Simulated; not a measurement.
**GdAg: which magnetic order is lowest**

A self-consistent run ends on one state, which hangs on the start. Several orders of GdAg are therefore started and their energies compared.

Program: an electronic-structure code. Level of theory: LDA; plane-wave spin-polarised DFT, collinear, default PAW files, self-consistent single point. Results are calculated unless marked as measured.

In doubt: warnings of the run leave room for a lower electronic state (steps 3, 5), so energies may not be the lowest and differences between runs may mislead.

## Step 1: The starting structure

It takes space group Pm-3m (No. 221, cubic). Conventional cell: a = 3.653 Å, b = 3.653 Å, c = 3.653 Å, α = 90.00°, β = 90.00°, γ = 90.00°. Nearest to Gd lie 8 Ag at 3.16 Å. Nearest to Ag lie 8 Gd at 3.16 Å. Farther neighbours are not listed.

## Step 2: Run 1 (ferro +)

The first start has every moment pointing the same way.

Input file input.yaml:

```yaml
crystal:
  lattice:
    - [3.653, 0.0, 0.0]
    - [0.0, 3.653, 0.0]
    - [0.0, 0.0, 3.653]
  atoms:
    - { symbol: Gd, position: [0.5, 0.5, 0.5], spin: 7.0 }
    - { symbol: Ag, position: [0.0, 0.0, 0.0] }
magnetization:
  spin_polarized: true
kpoints:
  mp_grid: { grid: [10, 10, 10] }
hamiltonian:
  xc: lda
scf:
  occupations: { method: fermi_dirac, width: 0.1 }
checkpoint:
  write: ground.run
  compress: false
  write_wavefunctions: false
  write_every: 100000
```

The run is started by

```sh
$ dft run input.yaml --threads 2 --pin off --max-ram 5120MiB --backend cpu --events-out ev --progress --plain --runs-dir out
```

Numbers of over 12 decimals in the logs are rounded to 6 here.

What it wrote:

```text
Engine: dft, aarch64-unknown-linux-gnu
Pseudopotentials: kind: paw
Pseudopotential: Gd, paw, valence charge 18, recommended cutoff 420 eV (normal), Gd.paw
Pseudopotential: Ag, paw, valence charge 19, recommended cutoff 420 eV (normal), Ag.paw
Functional definition: SPW92
  exchange = slater_x
  correlation = pw_c
Crystal: 2 atoms, lattice volume = 48.747 Å³
Basis set: ecut = 420 eV, 949 PW (Γ)
Bands: 27, of which v1, the nominal top of the filled ones, is band 19 counted from 1 (18 counted from 0)
Symmetry: 48 space group operations
Space group: Pm-3m (ITA 221), of the structure as read, at distance tolerance 3.7e-5 Å
Magnetic group: BNS 221.92 (UNI 1594), of the structure as read, at distance tolerance 3.7e-5 Å
k-points: 56 of 1000
Non-local potential: Gd, projectors of the file, l = 0: 3, l = 1: 2, l = 2: 2, l = 3: 3
Non-local potential: Ag, projectors of the file, l = 0: 3, l = 1: 2, l = 2: 2, l = 3: 1
PAW form: soft (Blöchl's): semilocal exchange-correlation on the pseudo side does not see the compensation charge
PAW frozen core: Gd, regenerated for the run's functional, and the local potential with it (the file was generated under x = pbe(κ = 0.804, μ = 0.219515), c = pbe(β = 0.066725))
PAW frozen core: Ag, regenerated for the run's functional, and the local potential with it (the file was generated under x = pbe(κ = 0.804, μ = 0.219515), c = pbe(β = 0.066725))
PAW one-centre angular grid: Gd, 590 points (default); XC on 64 Gauss nodes
PAW one-centre angular grid: Ag, 590 points (default); XC on 64 Gauss nodes
Initial density: superposition of atomic densities (chi_scale 0.1, normalization cell)
Starting moments: Σ|m| = 7 μB on 1 of 2 sites
Initial wavefunctions: pseudopotential atomic-orbital guess
Functional: x = slater, c = lda
SCF iter   1: F=—  HF=-16586.412608 eV  |F-HF|=—  |Δ(HF+E_count)|=         —  Δρ=4.55e-2 (↑4.34e-2 ↓4.55e-2)  dr2=4.30e0  dr2_m=6.47e-2  M=7.021 μB ∫|m|=7.028 μB  β_m=0.30  ethr=3.10e-3  ⟨swp⟩=4.8  Hψ=10539  notcnv=0
Mixer restart at iter 1: flushing history
preconditioner: auto → Kerker (q_TF=auto, 2.606 Å⁻¹)  [metal: Δε(μ)=0.011 eV  Ē_g=9.546 eV  σ=0.100 eV  W_gap=0.03  n_scr=18 (ndim 8)  ℏωp=27.6 eV  f_vac=0.000  D(μ)=3.27/eV (n_scr^D=32)]
spin=Collinear: Kerker preconditioning applied to the charge; magnetization (m = ρ↑ − ρ↓) channel mixes plain (no charge-response kernel on spin).
SCF iter   2: F=—  HF=-16585.699050 eV  |F-HF|=—  |Δ(HF+E_count)|=   7.14e-1  Δρ=2.29e-2 (↑1.78e-2 ↓2.29e-2)  dr2=7.51e-1  dr2_m=4.46e-2  M=7.021 μB ∫|m|=7.025 μB  β_m=0.41  ethr=3.10e-3  ⟨swp⟩=2.1  Hψ=5969  notcnv=0
SCF iter   3: F=—  HF=-16585.577507 eV  |F-HF|=—  |Δ(HF+E_count)|=   1.22e-1  Δρ=1.26e-2 (↑7.35e-3 ↓1.26e-2)  dr2=1.08e-1  dr2_m=2.14e-2  M=7.037 μB ∫|m|=7.040 μB  β_m=0.70  ethr=2.03e-3  ⟨swp⟩=2.1  Hψ=5205  notcnv=0
SCF iter   4: F=—  HF=-16585.605881 eV  |F-HF|=—  |Δ(HF+E_count)|=   2.84e-2  Δρ=5.02e-3 (↑4.08e-3 ↓5.02e-3)  dr2=6.00e-2  dr2_m=3.52e-4  M=7.100 μB ∫|m|=7.102 μB  β_m=0.60  ethr=2.91e-4  ⟨swp⟩=2.5  Hψ=6314  notcnv=0
SCF iter   5: F=—  HF=-16585.597475 eV  |F-HF|=—  |Δ(HF+E_count)|=   8.41e-3  Δρ=2.53e-3 (↑1.97e-3 ↓2.53e-3)  dr2=1.58e-2  dr2_m=2.82e-4  M=7.107 μB ∫|m|=7.109 μB  β_m=0.80  ethr=1.62e-4  ⟨swp⟩=2.2  Hψ=4786  notcnv=0
SCF iter   6: F=—  HF=-16585.594164 eV  |F-HF|=—  |Δ(HF+E_count)|=   3.31e-3  Δρ=8.21e-4 (↑8.11e-4 ↓8.21e-4)  dr2=1.13e-3  dr2_m=1.54e-5  M=7.132 μB ∫|m|=7.134 μB  β_m=0.90  ethr=4.27e-5  ⟨swp⟩=2.3  Hψ=4724  notcnv=0
SCF iter   7: F=—  HF=-16585.594141 eV  |F-HF|=—  |Δ(HF+E_count)|=   2.29e-5  Δρ=3.08e-4 (↑2.73e-4 ↓3.08e-4)  dr2=1.33e-4  dr2_m=6.19e-6  M=7.132 μB ∫|m|=7.135 μB  β_m=0.95  ethr=3.05e-6  ⟨swp⟩=2.4  Hψ=4423  notcnv=0
SCF iter   8: F=—  HF=-16585.594157 eV  |F-HF|=—  |Δ(HF+E_count)|=   1.59e-5  Δρ=7.12e-5 (↑4.16e-5 ↓7.12e-5)  dr2=2.85e-6  dr2_m=5.08e-7  M=7.131 μB ∫|m|=7.134 μB  β_m=0.98  ethr=3.59e-7  ⟨swp⟩=2.5  Hψ=4752  notcnv=0
SCF iter   9: F=—  HF=-16585.594161 eV  |F-HF|=—  |Δ(HF+E_count)|=   4.12e-6  Δρ=1.25e-5 (↑1.05e-5 ↓1.25e-5)  dr2=2.23e-7  dr2_m=2.23e-8  M=7.130 μB ∫|m|=7.133 μB  β_m=0.99  ethr=7.70e-9  ⟨swp⟩=2.0  Hψ=5051  notcnv=0
SCF iter  10: F=—  HF=-16585.594161 eV  |F-HF|=—  |Δ(HF+E_count)|=   2.14e-7  Δρ=4.36e-6 (↑3.30e-6 ↓4.36e-6)  dr2=1.78e-8  dr2_m=3.06e-9  M=7.130 μB ∫|m|=7.133 μB  β_m=0.99  ethr=6.04e-10  ⟨swp⟩=2.0  Hψ=4809  notcnv=0
SCF iter  11: F=-16585.594161 eV  HF=-16585.594161 eV  |F-HF|=1.09e-8  |Δ(HF+E_count)|=   1.88e-8  Δρ=4.20e-6 (↑8.47e-7 ↓4.20e-6)  dr2=8.66e-9  dr2_m=2.18e-9  M=7.130 μB ∫|m|=7.133 μB  ethr=4.82e-11  ⟨swp⟩=1.9  Hψ=8968  notcnv=0
SCF 1 converged in 11 iterations: F = -16585.594161 eV  dr2 = 8.66e-9
  greatest PAW one-centre occupation: 1.003 electrons in one spin orbital (limit 2), on the Ag atom at site 1 (counted from 0), in its partial waves of l = 0
SCF converged after 11 iterations
Magnetization: 7.1301 μB (22.0650 up, 14.9350 down)
Absolute magnetization: 7.1341 μB (∫|ρ↑−ρ↓|, with the PAW one-centre terms)
Spin contamination: 0.0258 ħ² per cell (⟨S²⟩ above its minimum at these occupations)
Per-site moments (μB) at R_I (Å): [(6.943389, 1.304981), (0.024439, 1.304981)]
Free energy (F): -16585.594161 eV
Harris-Foulkes:  -16585.594161 eV  (|F-HF|=1.09e-8)
Internal energy: -16585.502186 eV  (E = F + TS)
E sigma→0 (E₀):  -16585.548174 eV
Entropy (-TS):   -0.091976 eV (-45.988 meV/atom)
Fermi energy:    14.281905 eV
--- Per-component energies (eV) ---
  E_band       = -293.849526
  E_kinetic    = 927.270507
  E_local      = -4518.100620  (includes V_loc(G=0)·N_el)
  E_nonlocal   = 386.531162
  E_hartree    = 1960.377324
  E_xc         = -413.777770
  E_vxc        = -485.524193  (∫ρ·V_xc dr)
  E_paw        = -10018.094947  (= ΣΔE_a)
  E_vpaw       = -524.783629  (= ΣTr[D̂ρ^β])
  E_aug_tail   = 0.000249  (compensation charges beyond the density's cutoff)
  E_ewald      = -4911.711932
  E_core_change = 2.003841  (= ΣΔE_core)
  E_smearing   = -0.091976  (= −TS)
  E_closure    = 0.000000  (closes the sum)
  Σ components = -16585.594161   (vs F -16585.594161, Δ=0.00e0)
```

It took 6.8 s on 2 threads of Arm Neoverse V1, shared host; peak memory 0.43 GiB.

Site moment by atom:

| atom | site moment (μB) |
| --- | --- |
| Gd1 | 6.94 |
| Ag2 | 0.02 |

The run ends ferromagnetic, with moments up to 6.94 μB.

## Step 3: Order 2, typed as antiferro q=(1/2,1/2,1/2) +−

Wavevectors q are in fractions of the reciprocal vectors of the first cell as typed.

Opposed moments come next; the k mesh has the same density, so that energies compare.

The cell is doubled to 4 atoms to hold this order.

input.yaml, the sections that differ from step 2:

```yaml
crystal:
  lattice:
    - [7.306, 0.0, 0.0]
    - [3.653, 3.653, 0.0]
    - [3.653, 0.0, 3.653]
  atoms:
    - { symbol: Gd, position: [0.75, 0.5, 0.5], spin: 7.0 }
    - { symbol: Gd, position: [0.25, 0.5, 0.5], spin: -7.0 }
    - { symbol: Ag, position: [0.0, 0.0, 0.0] }
    - { symbol: Ag, position: [0.5, 0.0, 0.0] }
kpoints:
  mp_grid: { grid: [5, 10, 10] }
output:
  write_density: true
  write_potential: true
  elf: true
  volumetric_format: npy
# magnetization, hamiltonian, scf, checkpoint: as in step 2
```

What it wrote:

```text
[...]
Crystal: 4 atoms, lattice volume = 97.494 Å³
Basis set: ecut = 420 eV, 1917 PW (Γ)
Bands: 53, of which v1, the nominal top of the filled ones, is band 37 counted from 1 (36 counted from 0)
[... 1 set-up line as in the run before ...]
[...]
k-points: 28 of 500
[...]
Starting moments: Σ|m| = 14 μB on 2 of 4 sites
Starting magnetic order: antiferromagnet; a translation exchanges its spin sublattices: spin-degenerate at every k-point
[...]
SCF iter   1: F=—  HF=-33172.809215 eV  |F-HF|=—  |Δ(HF+E_count)|=         —  Δρ=4.43e-2 (↑4.43e-2 ↓4.43e-2)  dr2=8.52e0  dr2_m=1.26e-1  M=0.000 μB ∫|m|=13.797 μB  β_m=0.30  ethr=3.10e-3  ⟨swp⟩=5.8  Hψ=4705  notcnv=0
[...]
SCF iter  11: F=-33171.172713 eV  HF=-33171.172713 eV  |F-HF|=1.03e-9  |Δ(HF+E_count)|=   1.08e-9  Δρ=6.97e-7 (↑6.97e-7 ↓6.97e-7)  dr2=1.73e-9  dr2_m=8.01e-11  M=0.000 μB ∫|m|=14.020 μB  ethr=6.93e-11  ⟨swp⟩=4.3  Hψ=4549  notcnv=0
SCF 1 converged in 11 iterations: F = -33171.172713 eV  dr2 = 1.73e-9
[...]
the search or the solves at the SCF's close seem to have found levels that the self-consistency loop had missed (the run counts 2). By its estimate they hold under 1e-12 electrons; where the run keeps them, the occupations were computed again with them
WARN: an SCF from ferromagnetic starting moments (-7.00, -7.00, 0.00, 0.00 Bohr magnetons, atom by atom) was not made, by what the run has read of turns of its moments that order reads lower: the deck asks for what bars it, or types moments that do (magnetization.spin_polarized, in the input reference, names some of the keys), or the run goes by scf.lower_state_search: light, the default, which as a rule tries one only behind a close that has lost an order of both signs, or on which an open d or half-filled 4f shell of a PAW file has lost a moment that was set nearer to Hund's than to what is left; [rest of the remark cut]
SCF converged after 11 iterations
Magnetization: 0.0000 μB (37.0000 up, 37.0000 down)
Absolute magnetization: 14.0226 μB (∫|ρ↑−ρ↓|, with the PAW one-centre terms)
[...]
Per-site moments (μB) at R_I (Å): [(6.908174, 1.304981), (-6.908174, 1.304981), (1.6275113851089702e-16, 1.304981), (-1.6275113851089793e-16, 1.304981)]
Free energy (F): -33171.172713 eV
[...]
Internal energy: -33170.998848 eV  (E = F + TS)
E sigma→0 (E₀):  -33171.085780 eV
Entropy (-TS):   -0.173865 eV (-43.466 meV/atom)
Fermi energy:    14.284682 eV
[...]
--- Band table (eV; the first three rows and the last of 56) ---
  k-point 0 ↑: bands = [... 33 lower, 10.0848, 12.8601, 12.8601, 12.8601, 14.5069, 14.7394, 14.7394, 14.7394, ... 12 higher]
  k-point 1 ↑: bands = [... 33 lower, 10.0833, 12.6608, 13.0123, 13.0123, 14.6132, 14.7248, 14.7423, 14.7423, ... 12 higher]
  k-point 2 ↑: bands = [... 33 lower, 10.0792, 12.3394, 13.4359, 13.4359, 14.6918, 14.7356, 14.7517, 14.7517, ... 12 higher]
  k-point 27 ↓: bands = [... 33 lower, 10.5890, 10.9934, 14.2830, 14.4129, 14.4971, 14.6995, 14.7084, 14.7959, ... 12 higher]
```

Elapsed: 11 s, on 2 threads; peak memory 0.54 GiB.

Site moment by atom:

| atom | site moment (μB) |
| --- | --- |
| Gd1 | 6.91 |
| Gd2 | -6.91 |
| Ag3 | 0.00 |
| Ag4 | 0.00 |

The run ends antiferromagnetic, with moments up to 6.91 μB, 3.90 meV an atom above the first run in free energy.

## Step 4: Order 3, typed as antiferro q=(0,1/2,1/2) +−

The density is converged from the given moments; the state reached depends on that start.

The cell is doubled to 4 atoms to hold this order.

This run holds the same structure in another cell (a 7.306 → 3.653 Å, b 5.166 → 7.306 Å, α 60.0 → 45.0°, β 45.0 → 90.0°, γ 45.0 → 90.0°).

input.yaml, the sections that differ from step 3:

```yaml
crystal:
  lattice:
    - [3.653, 0.0, 0.0]
    - [0.0, 7.306, 0.0]
    - [0.0, 3.653, 3.653]
  atoms:
    - { symbol: Gd, position: [0.5, 0.0, 0.5], spin: 7.0 }
    - { symbol: Gd, position: [0.5, 0.5, 0.5], spin: -7.0 }
    - { symbol: Ag, position: [0.0, 0.0, 0.0] }
    - { symbol: Ag, position: [0.0, 0.5, 0.0] }
kpoints:
  mp_grid: { grid: [10, 5, 10] }
# magnetization, hamiltonian, scf, checkpoint: as in step 3
# output: removed
```

What it wrote:

```text
[...]
Crystal: 4 atoms, lattice volume = 97.494 Å³
Basis set: ecut = 420 eV, 1901 PW (Γ)
Bands: 53, of which v1, the nominal top of the filled ones, is band 37 counted from 1 (36 counted from 0)
Symmetry: 16 space group operations
[...]
k-points: 72 of 500
[...]
Starting moments: Σ|m| = 14 μB on 2 of 4 sites
[...]
Absolute magnetization: 14.3335 μB (∫|ρ↑−ρ↓|, with the PAW one-centre terms)
[...]
Per-site moments (μB) at R_I (Å): [(6.961626, 1.304981), (-6.961626, 1.304981), (-2.4974690779624745e-17, 1.304981), (2.4974690779624745e-17, 1.304981)]
Free energy (F): -33171.208655 eV
[...]
Internal energy: -33171.039316 eV  (E = F + TS)
E sigma→0 (E₀):  -33171.123985 eV
Entropy (-TS):   -0.169339 eV (-42.335 meV/atom)
Fermi energy:    14.275676 eV
[...]
[key lines of the parts left out:]
SCF converged after 11 iterations
Magnetization: 0.0000 μB (37.0000 up, 37.0000 down)
```

The job ended after 20 s (2 threads; peak memory 0.72 GiB).

Site moment by atom:

| atom | site moment (μB) |
| --- | --- |
| Gd1 | 6.96 |
| Gd2 | -6.96 |
| Ag3 | 0.00 |
| Ag4 | 0.00 |

The run ends antiferromagnetic, with moments up to 6.96 μB, 5.08 meV an atom below the first run in free energy.

## Step 5: Order 4, typed as antiferro q=(0,0,1/2) +−

A self-consistent run from these starting moments shows which magnetic state they lead to.

The cell is doubled to 4 atoms to hold this order.

This run holds the same structure in another cell (b 7.306 → 3.653 Å, c 5.166 → 7.306 Å, α 45.0 → 90.0°).

input.yaml, the sections that differ from step 4:

```yaml
crystal:
  lattice:
    - [3.653, 0.0, 0.0]
    - [0.0, 3.653, 0.0]
    - [0.0, 0.0, 7.306]
  atoms:
    - { symbol: Gd, position: [0.5, 0.5, 0.25], spin: 7.0 }
    - { symbol: Gd, position: [0.5, 0.5, 0.75], spin: -7.0 }
    - { symbol: Ag, position: [0.0, 0.0, 0.0] }
    - { symbol: Ag, position: [0.0, 0.0, 0.5] }
kpoints:
  mp_grid: { grid: [10, 10, 5] }
# magnetization, hamiltonian, scf, checkpoint: as in step 4
```

What it wrote:

```text
[...]
Crystal: 4 atoms, lattice volume = 97.494 Å³
Basis set: ecut = 420 eV, 1921 PW (Γ)
Bands: 53, of which v1, the nominal top of the filled ones, is band 37 counted from 1 (36 counted from 0)
[... 1 set-up line as in the run before ...]
[...]
k-points: 63 of 500
[...]
Starting moments: Σ|m| = 14 μB on 2 of 4 sites
[...]
Absolute magnetization: 14.1413 μB (∫|ρ↑−ρ↓|, with the PAW one-centre terms)
[...]
Per-site moments (μB) at R_I (Å): [(6.925641, 1.304981), (-6.925641, 1.304981), (1.0191574838667737e-15, 1.304981), (-1.0139033043980719e-15, 1.304981)]
Free energy (F): -33171.176016 eV
[...]
Internal energy: -33170.996839 eV  (E = F + TS)
E sigma→0 (E₀):  -33171.086428 eV
Entropy (-TS):   -0.179177 eV (-44.794 meV/atom)
Fermi energy:    14.281046 eV
[...]
[key lines of the parts left out:]
SCF converged after 11 iterations
Magnetization: 0.0000 μB (37.0000 up, 37.0000 down)
```

It took 17 s on 2 threads; peak memory 0.67 GiB; 33 s of CPU time.

The run ends antiferromagnetic, with moments up to 6.93 μB, 3.08 meV an atom above the first run in free energy.

## Step 6: Ranking

Lowest of the starts tried; no proof of the ground state. Ranking, by row:

| typed order | final state | order kept | energy over the lowest (meV an atom) | energy (meV a magnetic atom) | largest moment (μB) | net moment (μB a cell) | atoms |
| --- | --- | --- | --- | --- | --- | --- | --- |
| antiferro q=(0,1/2,1/2) +- | antiferromagnetic | yes | 0 | 0 | 6.962 | 0 | 4 |
| ferro + | ferromagnetic | yes | 5.083 | 10.17 | 6.943 | 7.13 | 2 |
| antiferro q=(0,0,1/2) +- | antiferromagnetic | yes | 8.16 | 16.32 | 6.926 | 0 | 4 |
| antiferro q=(1/2,1/2,1/2) +- | antiferromagnetic | yes | 8.985 | 17.97 | 6.908 | 0 | 4 |

## Step 7: Do the couplings give these energies?

Couplings from a run on the lowest state (constrained moments), the nearest shells, then any above a tenth of the largest J:

| pair | distance (Å) | mean J (meV) | range within the shell (meV) |
| --- | --- | --- | --- |
| Gd–Gd | 3.65 | -0.687 | 0.14 |
| Gd–Gd | 5.17 | -0.180 | 0.072 |
| Gd–Gd | 6.33 | 0.873 | 0 |
| Gd–Gd | 7.31 | 0.400 | 0.094 |
| Gd–Gd | 8.17 | -0.00598 | 0.030 |
| Gd–Gd | 8.95 | -0.115 | 0.011 |
| Gd–Gd | 10.33 | 0.00392 | 0.0082 |

With E = −Σ J e·e over ordered pairs, summed pair by pair out to 10.96 Å, the orders cost (meV a magnetic atom):

| typed order | self-consistent | from the couplings |
| --- | --- | --- |
| antiferro q=(0,1/2,1/2) +- | 0.0 | 0.0 |
| ferro + | 10.2 | 11.0 |
| antiferro q=(0,0,1/2) +- | 16.3 | 15.7 |
| antiferro q=(1/2,1/2,1/2) +- | 18.0 | 16.5 |

## Step 8: Summary of results

```
lowest state found                : antiferromagnetic (typed antiferro q=(0,1/2,1/2) +−)
largest site moment in that state : 6.96 μB
net moment a cell in that state   : 0 μB
next state                        : ferromagnetic, 10.2 meV a magnetic atom higher
```

In words: Of the runs that finished, the antiferromagnetic state from the start «antiferro q=(0,1/2,1/2) +−» lies lowest, with moments up to 6.96 μB, 10 meV a magnetic atom below the next, a ferromagnetic state. The moments on Gd change by no more than 1 % between the orders, so they keep their size. A coupling run on the lowest state with moments reads a negative rotation (-3.9 meV a cell at q = (-0.50, 0.00, -0.50) of its cell, a point of a coarse mesh), so another order, collinear or not, may lie lower; for orders in the ranking the self-consistent energies outweigh this reading. The couplings rank the orders as the self-consistent runs do; the largest miss is 1.46 meV, on an order at 18.0 meV. These are free energies at a smearing of 0.1 eV; extrapolated to zero width the step to the next state is 13.8 meV a magnetic atom.

**Limits.** Only free energies at a smearing of 0.1 eV are compared; with states at the Fermi level the differences shift at zero width. Only 4 distinct end states were reached, which is no proof of the ground state: further patterns and wavevectors are not in the ranking. The cell is a database entry; whether it is the phase that this substance takes at low temperature was not checked, so the results belong to this structure alone. Without a U the 4f levels lie too near the Fermi level, which distorts moments, couplings and any orbital moment. The 4f shell is half filled, so it carries no orbital moment to first order.

[Logs and program files are shortened in this print: banners, set-up blocks, solver, clock and traceback lines can be left out without a mark of their own.]

[Logs are printed without paths, hosts, clocks, repeated set-up lines and the standing remarks that a program may print on its own settings, such as how far it seeks lower states.]

[Hosts, paths, dates, database ids (printed as entryN), source tags and the programs' standing remarks are cut or masked in the printed files.]

[Where a cell is said to come from a database of computed structures, the database is the Materials Project.]
